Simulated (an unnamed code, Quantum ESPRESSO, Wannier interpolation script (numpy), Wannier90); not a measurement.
# Spin Hall response of RuN, part 3 of 3

Aim: the intrinsic spin Hall conductivity of RuN and its change with filling.

Quantum ESPRESSO and Wannier90; PBE, plane waves, spinors with spin–orbit coupling; Wannier interpolation.

So far. Step 8 (Interpolation on dense meshes): The model follows the run's bands within 1.5 eV of the Fermi energy to 7 meV r.m.s. and 33 meV at worst, inside the 50 and 400 meV that were set as limits. Step 8 (Interpolation on dense meshes): On the meshes from coarse to fine the spin Hall component z:xy at 100 K reads -30, -44 and -34 (hbar/e) S/cm. The last step changes it by about 28 %, so the sum is not converged.

### Step 9. Spin Hall conductivity by postw90

Level of this step: PBE plane-wave DFT on spinors with spin-orbit coupling, PseudoDojo norm-conserving fully relativistic potentials; Wannier interpolation, rigid bands, intrinsic parts (Wannier90).

postw90 gives one component by its own formula, as a check of size and sign.

Input file w.win:

```
(the same file with)
berry = true
berry_task = shc
shc_method = qiao
berry_kmesh = 25 25 25
shc_alpha = 1
shc_beta = 2
shc_gamma = 3
kubo_adpt_smr = false
kubo_smr_fixed_en_width = 0.05
fermi_energy_min = 15.2985
fermi_energy_max = 17.2985
fermi_energy_step = 0.1
```

The run is started by

```
$ OMP_NUM_THREADS=1 mpirun -n 2 postw90.x w > shc.out
```

Output:

```text
[excerpt: banners, tables of k-points and intermediate centres left out]
                                    SYSTEM
                                    ------
                              Lattice Vectors (Ang)
                    a_1     0.000000   2.282137   2.282137
                    a_2     2.282137   0.000000   2.282137
                    a_3     2.282137   2.282137   0.000000
                   Unit Cell Volume:      23.77142  (Ang^3)
                        Reciprocal-Space Vectors (Ang^-1)
                    b_1    -1.376601   1.376601   1.376601
                    b_2     1.376601  -1.376601   1.376601
                    b_3     1.376601   1.376601  -1.376601
 *----------------------------------------------------------------------------*
 |   Site       Fractional Coordinate          Cartesian Coordinate (Ang)     |
 +----------------------------------------------------------------------------+
 | ru   1   0.00000   0.00000   0.00000   |    0.00000   0.00000   0.00000    |
 | n    1   0.75000   0.75000   0.75000   |    3.42321   3.42321   3.42321    |
 *----------------------------------------------------------------------------*
 *-------------------------------- POSTW90 -----------------------------------*
 |  Number of Wannier Functions               :                20             |
 |  Number of electrons per state             :                 1             |
 |  Scissor shift applied to conduction bands :             0.000             |
 |  Number of valence bands                   :       not defined             |
 |  Fermi energy     :      21 steps from   15.299 to   17.299 eV             |
 |  Output verbosity (1=low, 5=high)          :                 1             |
 |  Timing Level (1=low, 5=high)              :                 1             |
[... cut ...]
 +----------------------------------------------------------------------------+
 | Completeness relation is fully satisfied [Eq. (B1), PRB 56, 12847 (1997)]  |
 +----------------------------------------------------------------------------+
 |                  b_k Vectors (Ang^-1) and Weights (Ang^2)                  |
 |                  ----------------------------------------                  |
 |            No.         b_k(x)      b_k(y)      b_k(z)        w_b           |
 |            ---        --------------------------------     --------        |
 +----------------------------------------------------------------------------+
 |                           b_k Directions (Ang^-1)                          |
 |                           -----------------------                          |
 |            No.           x           y           z                         |
 |            ---        --------------------------------                     |
 +----------------------------------------------------------------------------+
 Reading restart information from file w.chk :
 written on   at 21:06:10 ... done
 Reading overlaps from w.mmn in get_AA_R
 Reading spin matrices from w.spn in get_SS_R : Created
 Reading spin matrices from w.spn in get_SHC_R : Created
 Reading overlaps from w.mmn in get_SHC_R
 Properties calculated in module  b e r r y
   * Spin Hall Conductivity
     Qiao's SHC (Phys.Rev.B 98.214402)
     Fermi energy scan
 Calculation started
   k-points       wall      diff
 Interpolation grid: 25 25 25
 Using fixed smearing
       fixed smearing width    0.050 eV
 Output data files related to Spin Hall conductivity:
   * w-shc-fermiscan.dat
 All done: postw90 exiting
```

T = 0 K, mesh [25, 25, 25]. Table of spin Hall conductivity, z:xy by shift of the Fermi energy, zero at the Fermi energy typed for the model:

| shift of the Fermi energy (eV) | spin Hall conductivity, z:xy ((hbar/e) S/cm) |
| --- | --- |
| -1.000 | -128 |
| -0.900 | -140 |
| -0.800 | -130 |
| -0.700 | -110 |
| -0.600 | 17.9 |
| -0.500 | 88.5 |
| -0.400 | 321 |
| -0.300 | 381 |
| -0.200 | 182 |
| -0.100 | 42.2 |
| 0.000 | 156 |
| 0.100 | 6.9 |
| 0.200 | -328 |
| 0.300 | 179 |
| 0.400 | 206 |
| 0.500 | 130 |
| 0.600 | 735 |
| 0.700 | 1155 |
| 0.800 | 917 |
| 0.900 | 384 |
| 1.000 | 428 |

The scan is centred on the Fermi energy typed for the model. At zero temperature and on this coarse mesh it is a rough check: at zero shift it gives 156, and the dense sum at 100 K gave -33.9 for this component. The two also damp close pairs of states differently (0.05 and 0.02 eV), which matters where spin–orbit splittings are that small.

### Step 10. Summary of results

| Property | Result |
| --- | --- |
| spin Hall conductivity z:xy (spin:current,field) at 100 K | -34 (hbar/e) S/cm |
| orbital Hall conductivity z:xy at 100 K, atom-centred L of all projected shells | 2016 (hbar/e) S/cm |
| Wannier functions | 20, miss along the path 7 meV r.m.s. near the Fermi energy |

The spin Hall conductivity z:xy is -34 (hbar/e) S/cm (in doubt, see below). Within ±1.0 eV this spin Hall component is largest in size, about 362, with the Fermi energy shifted by -0.35 eV, and it changes sign in that range; away from zero shift the mesh wasn't checked. In doubt: the spin Hall value (not converged in the mesh; on the coarsest mesh the averaging over the point group removed a part that isn't small against it). The curvature on the map reaches about 9.6 Å². Only the intrinsic part is computed; wherever there are carriers, scattering adds side-jump and skew parts of either sign. The cell comes from a database of computed structures and need not be a phase that has been made.

[Logs and program files are shortened in this print: banners, set-up blocks, solver, clock and traceback lines can be left out without a mark of their own.]

[Logs are printed without paths, hosts, clocks, repeated set-up lines and the standing remarks that a program may print on its own settings, such as how far it seeks lower states.]

[Hosts, paths, dates, database ids (printed as entryN), source tags and the programs' standing remarks are cut or masked in the printed files.]

[Where a cell is said to come from a database of computed structures, the database is the Materials Project.]

[Lattice constants of own cells that a recipe calls measured were typed without a cited source.]

[This study's Quantum ESPRESSO runs used version 7.5.]
